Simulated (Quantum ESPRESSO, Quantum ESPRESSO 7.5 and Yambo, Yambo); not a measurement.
# Te2Mo (2H monolayer): G0W0 with Yambo, start to end

How does a plane-wave GW calculation on Te2Mo (2H monolayer) run from the first input to the gap?

Calculated with Quantum ESPRESSO 7.5 and Yambo 5.3.0; PBE and many-body steps on it, plane waves.

**Experimental background.**

- Gap 1.175 eV: optical gap, A:1s exciton energy at zero field; optical transmission; 4 K; monolayer (exfoliated monolayer encapsulated in hBN) (“Revealing exciton masses and dielectric properties of monolayer semiconductors with high magnetic fields”, 2019, pmc:6744484).

- Gap 1.352 ± 0.003 eV: free-particle direct gap at K; magneto-absorption of Rydberg excitons; 4 K; monolayer (exfoliated monolayer encapsulated in hBN; kappa assumed 4.4) (“Revealing exciton masses and dielectric properties of monolayer semiconductors with high magnetic fields”, 2019, pmc:6744484).

- Gap 1.9 eV: quasiparticle gap from dI/dV spectrum; scanning tunneling spectroscopy; 9 K; monolayer (MBE-grown monolayer on HOPG, 1H domain) on HOPG (“Electronic Janus lattice and kagome-like bands in coloring-triangular MoTe2 monolayers”, 2023, pmc:10562484).

- Gap 1.1 eV: direct optical gap (A exciton) from PL; photoluminescence; 300 K; monolayer (exfoliated monolayer on 90 nm SiO2/Si) on SiO2/Si (“Direct versus indirect band gap emission and exciton-exciton annihilation in atomically thin molybdenum ditelluride (MoTe2)”, 2016, arxiv:1602.03071).

This is a report of a sequence of runs, with most program output left out.

**1. The structure**

The cell holds 3 atoms: 1 Mo and 2 Te. Its edges and angles: a = 3.560 Å, b = 3.560 Å, c = 17.000 Å, α = 90.0°, β = 90.0°, γ = 120.0°. Vacuum lies along c.

The structure was relaxed with PBE. The runs that relaxed it are not among those shown. Spin-orbit coupling is left out unless a step names it.

**2. Ground state**

This step: Quantum ESPRESSO 7.5; DFT, PBE, plane waves, norm-conserving pseudopotentials.

The ground-state density comes first.

Input file pw.in:

```
&control
  calculation = 'scf'
  prefix = 'x'
  outdir = 'o'
  pseudo_dir = 'pseudo'
/
&system
  ibrav = 0
  nat = 3
  ntyp = 2
  ecutwfc = 88.0
  nbnd = 36
  force_symmorphic = .true.
/
&electrons
  conv_thr = 1e-10
  electron_maxstep = 80
  mixing_beta = 0.5
/
ATOMIC_SPECIES
  Mo 95.95 Mo.upf
  Te 127.6 Te.upf
CELL_PARAMETERS angstrom
  3.5604216500 0.0000000000 0.0000000000
  -1.7802108250 3.0834155970 0.0000000000
  0.0000000000 0.0000000000 17.0000000000
ATOMIC_POSITIONS crystal
  Mo 0.3333333333 0.6666666667 0.5000000000
  Te 0.6666666667 0.3333333333 0.6064934710
  Te 0.6666666667 0.3333333333 0.3935065290
K_POINTS automatic
  12 12 1 0 0 0
```

On the command line:

```bash
OMP_NUM_THREADS=1 mpirun -n 16 pw.x -nk 8 -in pw.in > pw.out
```

The job ended after 27 s (16 MPI ranks of Arm Neoverse V2, shared host; peak memory 1.9 GiB; 7.1 min of CPU time).

Numbers from this step:

```yaml
total_energy: -17178.5869 eV
gap: 1.070 eV
k_of_the_valence_top: 0.3333, 0.3333, 0
k_of_the_conduction_bottom: 0.3333, 0.3333, 0
least_direct_gap: 1.070 eV
```

The gap is direct, at (0.333, 0.333, 0.000).

**3. Bands along the symmetry lines**

Levels along a band path, at the cheap level, show where the edges lie and whether the meshes to come will hold them.

Input file pw.in:

```
&control
  calculation = 'bands'
  prefix = 'x'
  outdir = 'o'
  pseudo_dir = 'pseudo'
/
&system
  ibrav = 0
  nat = 3
  ntyp = 2
  ecutwfc = 88.0
  nbnd = 37
  force_symmorphic = .true.
/
&electrons
  conv_thr = 1e-9
  electron_maxstep = 80
  diago_full_acc = .true.
  diago_thr_init = 5e-6
/
ATOMIC_SPECIES
  Mo 95.95 Mo.upf
  Te 127.6 Te.upf
CELL_PARAMETERS angstrom
  3.5604216500 0.0000000000 0.0000000000
  -1.7802108250 3.0834155970 0.0000000000
  0.0000000000 0.0000000000 17.0000000000
ATOMIC_POSITIONS crystal
  Mo 0.3333333333 0.6666666667 0.5000000000
  Te 0.6666666667 0.3333333333 0.6064934710
  Te 0.6666666667 0.3333333333 0.3935065290
K_POINTS crystal
  25
  0.00000000 0.00000000 0.00000000 1
  0.06250000 0.00000000 0.00000000 1
  0.12500000 0.00000000 0.00000000 1
  0.18750000 0.00000000 0.00000000 1
  0.25000000 0.00000000 0.00000000 1
  0.31250000 0.00000000 0.00000000 1
  0.37500000 0.00000000 0.00000000 1
  0.43750000 0.00000000 0.00000000 1
  0.50000000 0.00000000 0.00000000 1
  0.47916667 0.04166667 0.00000000 1
  0.45833333 0.08333333 0.00000000 1
  0.43750000 0.12500000 0.00000000 1
  0.41666666 0.16666666 0.00000000 1
  0.39583333 0.20833333 0.00000000 1
  0.37500000 0.25000000 0.00000000 1
  0.35416666 0.29166666 0.00000000 1
  0.33333333 0.33333333 0.00000000 1
  0.29166666 0.29166666 0.00000000 1
  0.25000000 0.25000000 0.00000000 1
  0.20833333 0.20833333 0.00000000 1
  0.16666666 0.16666666 0.00000000 1
  0.12500000 0.12500000 0.00000000 1
  0.08333333 0.08333333 0.00000000 1
  0.04166667 0.04166667 0.00000000 1
  0.00000000 0.00000000 0.00000000 1
```

On the command line:

```bash
OMP_NUM_THREADS=1 mpirun -n 16 pw.x -nk 16 -in pw.in > pw.out
```

It took 5.6 s on 16 MPI ranks; peak memory 2.5 GiB.

Numbers from this step:

```yaml
gap: 1.070 eV
k_of_the_valence_top: 0.3333, 0.3333, 0
k_of_the_conduction_bottom: 0.3333, 0.3333, 0
least_direct_gap: 1.070 eV
```

The gap is 1.070 eV, as in the run before at this level.

Electronic bands along the path, in eV, zero at the top of the highest filled band:

```tsv
point	band 28	band 29	band 30	band 31	band 32	band 33	band 34	band 35
Γ	-1.63	-0.87	-0.87	-0.45	3.02	3.02	3.28	3.28
halfway	-1.66	-1.15	-1.02	-0.76	1.49	2.12	2.19	3.44
M	-2.26	-1.62	-0.73	-0.33	1.38	1.71	3.25	3.61
halfway	-2.64	-2.08	-1.61	-0.19	1.35	1.97	2.41	3.61
K	-2.91	-2.90	-1.73	0.00	1.07	1.87	2.48	3.97
halfway	-2.44	-1.46	-0.83	-0.57	1.30	1.80	1.94	3.39
Γ	-1.63	-0.87	-0.87	-0.45	3.02	3.02	3.28	3.28
```

**4. Empty states on the mesh, 6×6×1 mesh, 158 bands**

The sums over transitions need many empty states on a uniform mesh; this step solves for them.

Input file pw.in:

```
&control
  calculation = 'nscf'
  prefix = 'x'
  outdir = 'o'
  pseudo_dir = 'pseudo'
/
&system
  ibrav = 0
  nat = 3
  ntyp = 2
  ecutwfc = 88.0
  nbnd = 158
  force_symmorphic = .true.
/
&electrons
  conv_thr = 1e-9
  electron_maxstep = 80
  diago_full_acc = .true.
  diago_thr_init = 5e-6
/
ATOMIC_SPECIES
  Mo 95.95 Mo.upf
  Te 127.6 Te.upf
CELL_PARAMETERS angstrom
  3.5604216500 0.0000000000 0.0000000000
  -1.7802108250 3.0834155970 0.0000000000
  0.0000000000 0.0000000000 17.0000000000
ATOMIC_POSITIONS crystal
  Mo 0.3333333333 0.6666666667 0.5000000000
  Te 0.6666666667 0.3333333333 0.6064934710
  Te 0.6666666667 0.3333333333 0.3935065290
K_POINTS automatic
  6 6 1 0 0 0
```

On the command line:

```bash
OMP_NUM_THREADS=1 mpirun -n 16 pw.x -nk 4 -in pw.in > pw.out
```

The job ended after 21 s (16 MPI ranks; peak memory 1.9 GiB; 5.7 min of CPU time).

Numbers from this step:

```
gap                                                           : 1.070 eV
k of the valence top                                          : 0.3333, 0.3333, 0
k of the conduction bottom                                    : 0.3333, 0.3333, 0
least direct gap                                              : 1.070 eV
k points computed                                             : 7
lowest point of the top converged band, above the valence top : 41.38 eV
```

On this mesh the gap is 1.070 eV.

**5. Conversion and set-up**

This step: Yambo 5.3.0; conversion and set-up on PBE, plane waves, norm-conserving pseudopotentials.

The states are converted to the many-body program's format and the q mesh is built.

On the command line:

```bash
(cd o/x.save; p2y > p2y.log; mv SAVE ../..); yambo > setup.log
```

**6. Screening and self-energy, 6×6×1 mesh, 158 bands, screening to 129.3 eV**

Now the one-shot GW correction: screening in the RPA, then the self-energy of the levels asked for.

This step: G0W0 on PBE, plane waves, norm-conserving pseudopotentials.

Input file gw1.in:

```
HF_and_locXC
gw0
dyson
ppa
em1d
rim_cut
rim_w
RandQpts= 3000000
RandGvec= 100 RL
CUTGeo= "slab z"
RandGvecW= 9 RL
EXXRLvcs= 88 Ry
VXCRLvcs= 352 Ry
Chimod= "HARTREE"
% BndsRnXp
 1 | 158 |
%
NGsBlkXp= 9.5 Ry
% LongDrXp
 1 | 1 | 0 |
%
% GbndRnge
 1 | 158 |
%
DysSolver= "n"
ExtendOut
PPAPntXp= 27.21138 eV
% QPkrange
 7 | 7 | 30 | 33 |
 1 | 1 | 30 | 33 |
%
```

On the command line:

```bash
OMP_NUM_THREADS=2 mpirun -n 8 yambo -F gw1.in -J gw1 -C gw1 > gw1.log
```

This step gave:

| Quantity | Value |
| --- | --- |
| G0W0 gap on the points computed | 1.726 eV |
| starting gap on the mesh | 1.070 eV |
| k of the valence top | 0.3333, 0.3333, 0 |
| k of the conduction bottom | 0.3333, 0.3333, 0 |
| least direct G0W0 gap on the computed points | 1.726 eV |
| Z at the valence top | 0.7206 |
| Z at the conduction bottom | 0.7140 |

The gap on the mesh goes from 1.07 eV to 1.73 eV, a correction of +0.66 eV.

Limits: finite bands, cutoff and mesh; no spin-orbit coupling. v1 is the top filled band, c1 the lowest empty one. Levels before and after the correction, in eV, zero at the valence-band top of each column:

```tsv
	conduction bottom	valence top
Kohn-Sham	1.07	0.00
G0W0	1.73	0.00
```

```tsv
	level	energy (eV)
Kohn-Sham	(0.333 0.333 0) v2	-1.726
Kohn-Sham	(0.333 0.333 0) v1	0.000
Kohn-Sham	(0.333 0.333 0) c1	1.070
Kohn-Sham	(0.333 0.333 0) c2	1.873
G0W0	(0.333 0.333 0) v2	-2.122
G0W0	(0.333 0.333 0) v1	0.000
G0W0	(0.333 0.333 0) c1	1.726
G0W0	(0.333 0.333 0) c2	2.437
```

**7. Where the time went**

Times are wall times on the hardware named with each run, good to a factor of about two.

```tsv
step	time	memory (GiB)
ground state	27 s	1.9
bands along the symmetry lines	5.6 s	2.5
empty states on the mesh	21 s	1.9
```

**8. Summary of results**

- PBE gap: 1.07 eV, direct
- G0W0 gap on the mesh: 1.73 eV
- GW settings: 6×6×1 mesh, 158 bands, screening to 129.3 eV, Godby-Needs plasmon pole
- known limits: not at the basis limit; no spin-orbit coupling

What this shows: G0W0 moves the gap on the mesh from 1.07 eV to 1.73 eV (+0.66 eV), with Z of 0.72 and 0.71 at the edges. Only 2 of the mesh's irreducible points were corrected, so a valley elsewhere could overtake. The dearest step here is «screening and self-energy». Against experiment, by G0W0@PBE: the direct gap of 1.73 eV lies +0.55 eV from the measured 1.175 eV (exciton, 4 K, encapsulated, 2019); the direct gap of 1.73 eV lies +0.37 eV from the measured 1.352 ± 0.003 eV (electronic, 4 K, encapsulated, 2019); the gap of 1.73 eV lies −0.17 eV from the measured 1.9 eV (electronic, 9 K, on HOPG, 2023); the direct gap of 1.73 eV lies +0.63 eV from the measured 1.1 eV (exciton, 300 K, on SiO2/Si, 2016). An exciton line or allowed optical edge lies below the quasiparticle gap by the binding energy; a forbidden edge can push the onset above it. The computed sheet is free-standing; a substrate or cover screens it further and lowers both gap and binding, while the exciton line moves little. The calculation has static nuclei and no excitons; a measured gap holds zero-point and thermal motion, which mostly lowers it. With atoms this heavy the missing spin-orbit coupling can matter too. Bands and cutoff are finite, so the gap is not at the basis limit. The miss can reach some tenths of an eV and take either sign; the mesh is an error of its own. In the G0W0 run levels were corrected at 2 k points alone, so a gap called «on the mesh» is the least over those, and an edge elsewhere would be missed.

[Paths, hosts, dates, memory and timing lines, banners, echoed tables and standing remarks are left out of the program output.]

[Logs are printed without paths, hosts, clocks, repeated set-up lines and the standing remarks that a program may print on its own settings, such as how far it seeks lower states.]

[Runs of the session that timed out or met a known fault of the program may be left out.]

[Hosts, paths, dates, database ids (printed as entryN), source tags and the programs' standing remarks are cut or masked in the printed files.]
